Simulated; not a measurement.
Computed results, one entry a study.

**Electron–phonon scattering in Fe (Im-3m)**

The structure is cubic, space group Im-3m (No. 229). Conventional cell: a = 2.831 Å, b = 2.831 Å, c = 2.831 Å, α = 90.00°, β = 90.00°, γ = 90.00°. Nearest to Fe lie 8 Fe at 2.45 Å.

```xyz
1
Lattice="-1.4157 1.4157 1.4157 1.4157 -1.4157 1.4157 1.4157 1.4157 -1.4157" Properties=species:S:1:pos:R:3 pbc="T T T"
Fe    0.0000    0.0000    0.0000
```

- method: DFT PBE, scalar-relativistic, plane waves, PAW
- program: unnamed code
- settings of one run: cutoff 420 eV, 18×18×18 k-mesh, Gaussian occupations, smearing width 0.15 eV, collinear spin, 28×28×28 scattering mesh, 6×6×6 q-mesh, starting moments 2.44 μB
- cost: 7 runs, 27 min in all on 4 threads of Arm Neoverse V1, shared host (the runs of this entry)
- notes: The run is spin-polarised, with a total moment of 2.16 μB a cell (absolute 2.28). The Sommerfeld coefficient follows from γ = (π²/3) k_B² N(E_F)(1 + λ) with both spins counted, 3.13 with the factor and 2.36 without (mJ/(mol K²), run with q 6×6×6, k 18×18×18, scattering 28×28×28). In the run quoted no mode is imaginary at the wavevectors of the 6×6×6 mesh; wavevectors off that mesh are interpolated. Only scattering by harmonic phonons counts; impurities, grain boundaries, magnons and spin disorder and thermal expansion are left out. The magnetic order is the one started from and need not be the ground state.
- run: PBE, q 6×6×6, k 18×18×18, scattering 28×28×28
- coupling constant λ: spin up: 0.360; spin down: 0.227
- log mean phonon energy ħω_log: spin up: 22.5 meV; spin down: 25.6 meV
- states at the Fermi level: spin up: 0.755 states/eV/spin/cell; spin down: 0.245 states/eV/spin/cell
- resistivity at 300 K: 6.88 μΩ cm
- Drude plasma energy: spin up: 5.61 eV; spin down: 3.69 eV
- resistivity times mean free path: 5.41 × 10⁻¹⁶ Ω m²
- Hall coefficient at 300 K: 4.7 × 10⁻¹¹ m³/C
- change between its two finest scattering meshes: λ 10 %, resistivity at 300 K 2 %
- time of that run: 20 min

On the last rung that gave a resistivity at the base settings (q 6×6×6, k 18×18×18, scattering 28×28×28), Fe (Im-3m) has λ = 0.33 and a phonon-limited resistivity of 6.88 μΩ cm at 300 K. Spin-disorder or residual scattering, left out here, can add to the phonon part.

[Logs are printed without paths, hosts, clocks, repeated set-up lines and the standing remarks that a program may print on its own settings, such as how far it seeks lower states.]

[Hosts, paths, dates, database ids (printed as entryN), source tags and the programs' standing remarks are cut or masked in the printed files.]
